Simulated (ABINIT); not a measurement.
# Quasiparticle gap of BiOBr (P4/nmm) in ABINIT, part 3 of 3

Aim: the G0W0 gap of BiOBr (P4/nmm) on PBEsol, step by step.

ABINIT 10.8.3; PBEsol and many-body steps on it, plane waves. Known limits of the many-body steps: not at the basis limit; no spin-orbit coupling; coarse k mesh.

So far. Step 3 (Bands along the symmetry lines): The gap is 2.093 eV, −0.114 eV from the run before at this level. Step 4 (Empty states on the mesh, 4×4×2 mesh, 146 bands): On this mesh the gap is 2.207 eV.

The database entry behind the starting cell differs from later determinations by our own check (0.1 to 0.3 % short, probably kX units), so it need not match the best structure at ambient conditions.

**5. Screening, 4×4×2 mesh, 134 bands, screening to 103.4 eV**

The RPA dielectric matrix is built and inverted for each q.

This step: RPA screening on PBEsol, plane waves, norm-conserving pseudopotentials.

run.abi

```
acell 3*1.0 Angstrom
rprim 
  3.916000000000 0.000000000000 0.000000000000
  0.000000000000 3.916000000000 0.000000000000
  0.000000000000 0.000000000000 8.077000000000
ntypat 3
znucl 83 35 8
natom 6
typat 1 1 2 2 3 3
xred 
  0.000000000000 0.500000000000 0.154000000000
  0.500000000000 0.000000000000 0.846000000000
  0.000000000000 0.500000000000 0.653000000000
  0.500000000000 0.000000000000 0.347000000000
  0.000000000000 0.000000000000 0.000000000000
  0.500000000000 0.500000000000 0.000000000000
pp_dirpath "pseudos"
pseudos "Bi.upf, Br.upf, O.upf"
ecut 42
ngkpt 4 4 2
nshiftk 1
shiftk 0 0 0
kptopt 1
chksymbreak 0
istwfk *1
occopt 1
irdwfk 1
optdriver 3
nband 134
ecuteps 3.8
inclvkb 2
awtr 1
symchi 1
indata_prefix "in"
outdata_prefix "out"
tmpdata_prefix "tmp"
```

Command:

```sh
$ OMP_NUM_THREADS=1 mpirun -n 4 abinit run.abi > log
```

Numbers of over 12 decimals in the logs are rounded to 6 here.

Output:

```text
.Version 10.8.3 of ABINIT. v10.8.2 released Aug 2026.

 Symmetries : space group P4/n m m (#129); Bravais tP (primitive tetrag.)
[... echo of the input left out ...]
== DATASET  1 ==================================================================
-   mpi_nproc: 4, omp_nthreads: 1 (-1 if OMP is not activated)

--- !DatasetInfo
iteration_state: {dtset: 1, }
dimensions: {natom: 6, nkpt: 12, mband: 134, nsppol: 1, nspinor: 1, nspden: 1, mpw: 10904, }
cutoff_energies: {ecut:  42.0, pawecutdg:  -1.0, }
electrons: {nelect:   9.20000000E+01, charge:   0.00000000E+00, occopt:   1.00000000E+00, tsmear:   1.00000000E-02, }

 SCREENING: Calculation of the susceptibility and dielectric matrices

 Based on a program developped by R.W. Godby, V. Olevano, G. Onida, and L. Reining.
 Incorporated in ABINIT by V. Olevano, G.-M. Rignanese, and M. Torrent.
.Using double precision arithmetic ; gwpc =  8

[... cell and pseudopotentials left out ...]
--------------------------------------------------------------------------------

 ==== K-mesh for the wavefunctions ====
 Number of points in the irreducible wedge :    12
[... list of points left out ...]
 Together with 16 symmetry operations and time-reversal symmetry
 yields    32 points in the full Brillouin Zone.

 ==== Q-mesh for the screening function ====
 Number of points in the irreducible wedge :    12
[... list of points left out ...]
 Together with 16 symmetry operations and time-reversal symmetry
 yields    32 points in the full Brillouin Zone.

 setmesh: FFT mesh size selected  =    30x   30x   60
          total number of points  =        54000

 vcoul_init : cutoff-mode = AUXILIARY_FUNCTION
 q-points for optical limit:   1
     1)      0.000010    0.000020    0.000030

- screening: taking advantage of time-reversal symmetry
- Maximum band index for partially occupied states nbvw = 46
- Remaining bands to be divided among processors   nbcw = 88
- Number of bands treated by each node ~22

 Number of electrons calculated from density =   92.0000; Expected =   92.0000
 average of density, n =  0.110067
 r_s =    1.2944
 omega_plasma =   32.0025 [eV]

 calculating chi0 at frequencies [eV] :
  1    0.000000E+00    0.000000E+00
  2    0.000000E+00    3.200247E+01

--------------------------------------------------------------------------------
  q-point number  1        q = ( 0.000000, 0.000000, 0.000000) [r.l.u.]
--------------------------------------------------------------------------------
[... chi0 elements left out ...]
 For q-point:  0.000010 0.000020 0.000030
  dielectric constant =   6.7910
  dielectric constant without local fields =   7.7253

  Average fulfillment of the sum rule on Im[epsilon] for q-point    1 :     47.56  [%]
[... wings left out ...]
  q-point number  2        q = ( 0.250000, 0.000000, 0.000000) [r.l.u.]
--------------------------------------------------------------------------------
[... chi0 elements left out ...]
  Average fulfillment of the sum rule on Im[epsilon] for q-point    2 :     54.50  [%]

 [... 10 further q-points ...]
```

It took 4.4 min on 4 MPI ranks of Arm Neoverse V2, shared host; peak memory 3.8 GiB; 17 min of CPU time.

Numbers from this step:

* ε∞ with local fields, on this mesh, along the program's q direction: 6.791
* the same without local fields: 7.725
* plasma frequency: 32.00 eV
* plane waves in the screening matrix: 305

Local fields lower ε∞ by 12 %. On a Γ-centred mesh this coarse the value itself is usually too large, while a short band sum pulls it down.

**6. Self-energy, 4×4×2 mesh, 134 bands, screening to 103.4 eV**

The self-energy is evaluated for the states that the input lists, and the levels follow from it, in one-shot runs by the linearised quasiparticle equation.

This step: G0W0 on PBEsol, plane waves, norm-conserving pseudopotentials.

Edit run.abi of step 5 so:

```diff
@@ -27,8 +27,19 @@
 irdwfk 1
-optdriver 3
+optdriver 4
 nband 134
+gwcalctyp 0
+ecutsigx 42
+symsigma 1
+nkptgw 3
+kptgw 
+  0.5000000000 0.0000000000 0.5000000000
+  0.0000000000 0.0000000000 0.5000000000
+  0.0000000000 0.0000000000 0.0000000000
+bdgw 
+  45 48
+  44 48
+  44 48
 ecuteps 3.8
-inclvkb 2
-awtr 1
-symchi 1
+irdscr 1
+ppmodel 1
 indata_prefix "in"
```

Output:

```text
.Version 10.8.3 of ABINIT. v10.8.2 released Aug 2026.

 Symmetries : space group P4/n m m (#129); Bravais tP (primitive tetrag.)
[... echo of the input left out ...]
== DATASET  1 ==================================================================
-   mpi_nproc: 4, omp_nthreads: 1 (-1 if OMP is not activated)

--- !DatasetInfo
iteration_state: {dtset: 1, }
dimensions: {natom: 6, nkpt: 12, mband: 134, nsppol: 1, nspinor: 1, nspden: 1, mpw: 10904, }
cutoff_energies: {ecut:  42.0, pawecutdg:  -1.0, }
electrons: {nelect:   9.20000000E+01, charge:   0.00000000E+00, occopt:   1.00000000E+00, tsmear:   1.00000000E-02, }

 SIGMA: Calculation of the GW corrections

 Based on a program developped by R.W. Godby, V. Olevano, G. Onida, and L. Reining.
 Incorporated in ABINIT by V. Olevano, G.-M. Rignanese, and M. Torrent.
.Using double precision arithmetic ; gwpc =  8

[... cell and pseudopotentials left out ...]
--------------------------------------------------------------------------------

 ==== K-mesh for the wavefunctions ====
 Number of points in the irreducible wedge :    12
[... list of points left out ...]
 Together with 16 symmetry operations and time-reversal symmetry
 yields    32 points in the full Brillouin Zone.

 ==== Q-mesh for screening function ====
 Number of points in the irreducible wedge :    12
[... list of points left out ...]
 Together with 16 symmetry operations and time-reversal symmetry
 yields    32 points in the full Brillouin Zone.

 vcoul_init : cutoff-mode = AUXILIARY_FUNCTION
 q-points for optical limit:   1
     1)      0.000010    0.000020    0.000030
 setmesh: FFT mesh size selected  =    48x   48x   96
          total number of points  =       221184

 Number of electrons calculated from density =   92.0000; Expected =   92.0000
 average of density, n =  0.110067
 r_s =    1.2944
 omega_plasma =   32.0025 [eV]

 === KS Band Gaps ===
  >>>> For spin  1
   Minimum direct gap =   2.2719 [eV], located at k-point      :   0.0000  0.0000  0.5000
   Fundamental gap    =   2.2071 [eV], Top of valence bands at :   0.5000  0.0000  0.5000
                                       Bottom of conduction at :   0.0000  0.0000  0.5000
 SIGMA fundamental parameters:
 PLASMON POLE MODEL  1
 number of plane-waves for SigmaX                10817
 number of plane-waves for SigmaC and W            305
 number of plane-waves for wavefunctions         10817
 number of bands                                   134
 number of independent spin polarizations            1
 number of spinorial components                      1
 number of k-points in IBZ                          12
 number of q-points in IBZ                          12
 number of symmetry operations                      16
 number of k-points in BZ                           32
 number of q-points in BZ                           32
 number of frequencies for dSigma/dE                 9
 frequency step for dSigma/dE [eV]                0.25
 number of omega for Sigma on real axis              0
 max omega for Sigma on real axis  [eV]           0.00
 zcut for avoiding poles [eV]                     0.10

 EPSILON^-1 parameters (SCR file):
 dimension of the eps^-1 matrix on file            305
 dimension of the eps^-1 matrix used               305
 number of plane-waves for wavefunctions         10817
 number of bands                                   134
 number of q-points in IBZ                          12
 number of frequencies                               2
 number of real frequencies                          1
 number of imag frequencies                          1

 matrix elements of self-energy operator (all in [eV])

 Perturbative Calculation

--- !SelfEnergy_ee
iteration_state: {dtset: 1, }
kpoint     : [   0.500,    0.000,    0.500, ]
spin       : 1
KS_gap     :    4.212
QP_gap     :    5.773
Delta_QP_KS:    1.562
data: !SigmaeeData |
     Band     E0 <VxcDFT>   SigX SigC(E0)      Z dSigC/dE  Sig(E)    E-E0       E
       45   5.246 -16.544 -20.520   3.126   0.801  -0.248 -17.224  -0.681   4.565
       46   5.246 -16.544 -20.520   3.126   0.801  -0.248 -17.224  -0.681   4.565
       47   9.457 -13.750  -9.801  -2.880   0.824  -0.214 -12.869   0.881  10.338
       48   9.457 -13.750  -9.801  -2.880   0.824  -0.214 -12.869   0.881  10.338

--- !SelfEnergy_ee
iteration_state: {dtset: 1, }
kpoint     : [   0.000,    0.000,    0.500, ]
spin       : 1
KS_gap     :    2.272
QP_gap     :    4.200
Delta_QP_KS:    1.929
data: !SigmaeeData |
     Band     E0 <VxcDFT>   SigX SigC(E0)      Z dSigC/dE  Sig(E)    E-E0       E
       44   4.868 -15.230 -19.922   3.205   0.806  -0.241 -16.428  -1.198   3.670
       45   4.868 -15.230 -19.922   3.205   0.806  -0.241 -16.428  -1.198   3.670
       46   5.181 -15.251 -19.580   2.872   0.814  -0.229 -16.437  -1.185   3.996
       47   7.453 -12.251  -8.492  -2.867   0.834  -0.200 -11.507   0.743   8.196
       48   7.785 -12.294  -8.244  -3.038   0.837  -0.194 -11.447   0.847   8.632

--- !SelfEnergy_ee
iteration_state: {dtset: 1, }
kpoint     : [   0.000,    0.000,    0.000, ]
spin       : 1
KS_gap     :    3.009
QP_gap     :    4.879
Delta_QP_KS:    1.871
data: !SigmaeeData |
     Band     E0 <VxcDFT>   SigX SigC(E0)      Z dSigC/dE  Sig(E)    E-E0       E
       44   4.558 -14.959 -19.500   3.187   0.803  -0.245 -16.047  -1.088   3.471
       45   4.558 -14.959 -19.500   3.187   0.803  -0.245 -16.047  -1.088   3.471
       46   4.642 -14.404 -18.341   2.666   0.814  -0.228 -15.439  -1.035   3.606
       47   7.650 -12.999  -9.054  -2.941   0.832  -0.201 -12.163   0.836   8.486
       48   8.580 -13.313  -9.741  -2.725   0.830  -0.205 -12.610   0.703   9.282

== END DATASET(S) ==============================================================
================================================================================

 -outvars: echo values of variables after computation  --------
           etotal      0.0000000000E+00
            nband         134
             nkpt          12
          spgroup         129
 [... the other variables as echoed above ...]

 Calculation completed.
```

The job ended after 37 s (4 MPI ranks; peak memory 3.2 GiB; 2.4 min of CPU time).

This step gave:

```
G0W0 gap on the points computed              : 3.631 eV
starting gap on the mesh                     : 2.207 eV
k of the valence top                         : 0.5, 0, 0.5
k of the conduction bottom                   : 0, 0, 0.5
Z at the valence top                         : 0.801
Z at the conduction bottom                   : 0.834
least direct G0W0 gap on the computed points : 4.200 eV
```

The gap on the mesh goes from 2.21 eV to 3.63 eV, a correction of +1.42 eV.

Limits: finite bands, cutoff and mesh; no spin-orbit coupling; coarse k mesh. v1 is the top filled band, c1 the lowest empty one. The levels before and after the correction (eV, zero at the valence-band top of each column):

```
           conduction bottom  valence top
Kohn-Sham               2.21         0.00
     G0W0               3.63         0.00
```

```
                       level  energy (eV)
Kohn-Sham  (0.5 0 0.5) v2-v1        0.000
Kohn-Sham  (0.5 0 0.5) c1-c2        4.212
Kohn-Sham    (0 0 0.5) v3-v2       -0.377
Kohn-Sham       (0 0 0.5) v1       -0.065
Kohn-Sham       (0 0 0.5) c1        2.207
Kohn-Sham       (0 0 0.5) c2        2.540
     G0W0  (0.5 0 0.5) v2-v1        0.000
     G0W0  (0.5 0 0.5) c1-c2        5.773
     G0W0    (0 0 0.5) v3-v2       -0.895
     G0W0       (0 0 0.5) v1       -0.569
     G0W0       (0 0 0.5) c1        3.631
     G0W0       (0 0 0.5) c2        4.067
```

**7. Where the time went**

Times are wall times on 4 MPI ranks of Arm Neoverse V2, shared host, good to a factor of about two.

```
                          step     time  share  memory (GiB)
                  ground state     71 s   11 %          0.51
bands along the symmetry lines  1.9 min   18 %          0.68
      empty states on the mesh  2.7 min   25 %          0.69
                     screening  4.4 min   40 %           3.8
                   self-energy     37 s    6 %           3.2
```

**8. Outcome**

| Item | Value |
| --- | --- |
| PBEsol gap | 2.09 eV, indirect |
| G0W0 gap on the mesh | 3.63 eV |
| G0W0 gap over the zone (rigid shift) | 3.52 eV |
| GW settings | 4×4×2 mesh, 134 bands, screening to 103.4 eV, Godby-Needs plasmon pole |
| known limits | not at the basis limit; no spin-orbit coupling; coarse k mesh |

In words: G0W0 moves the gap on the mesh from 2.21 eV to 3.63 eV (+1.42 eV), with Z of 0.80 and 0.83 at the edges. The mesh misses the band edges by 0.11 eV in all; a rigid shift gives 3.52 eV for the zone. Local fields lower the RPA ε∞ on this mesh from 7.73 to 6.79; a Γ-centred mesh this coarse tends to raise both, most where the direct gap is narrow, while a short band sum lowers them. Only 3 of the mesh's irreducible points were corrected, so a valley elsewhere could overtake. The dearest step here is «screening». Bands and cutoff are finite, so the gap is not at the basis limit. The miss can reach some tenths of an eV and take either sign; the mesh is an error of its own. In the G0W0 run levels were corrected at 3 k points alone, so a gap called «on the mesh» is the least over those, and an edge elsewhere would be missed. A denser mesh or path gives a starting gap of 2.09 eV: the GW mesh misses a band edge, so its gaps are not the fundamental one. The 4×4×2 mesh is coarse for this cell, which bears on the long-range parts of exchange and screening. Where an edge is built on 6p states of lead, bismuth or thallium, scalar-relativistic gaps usually stand too wide, by a few tenths to over one eV. The many-body steps are scalar-relativistic: spin-orbit coupling is not in them.

[Paths, hosts, dates, memory and timing lines, banners, echoed tables and standing remarks are left out of the program output.]

[Logs are printed without paths, hosts, clocks, repeated set-up lines and the standing remarks that a program may print on its own settings, such as how far it seeks lower states.]

[Runs of the session that timed out or met a known fault of the program may be left out.]

[Hosts, paths, dates, database ids (printed as entryN), source tags and the programs' standing remarks are cut or masked in the printed files.]

[G0W0 gaps are taken among the corrected bands and points alone; a level outside them can change the order at an edge.]

[Where the unnamed code stands beside ABINIT at settings called matched, ABINIT's density can come from a denser mesh and the files from another edition; pairs whose starting gaps differed by over 0.03 eV were left out, so agreement reads better than it is.]
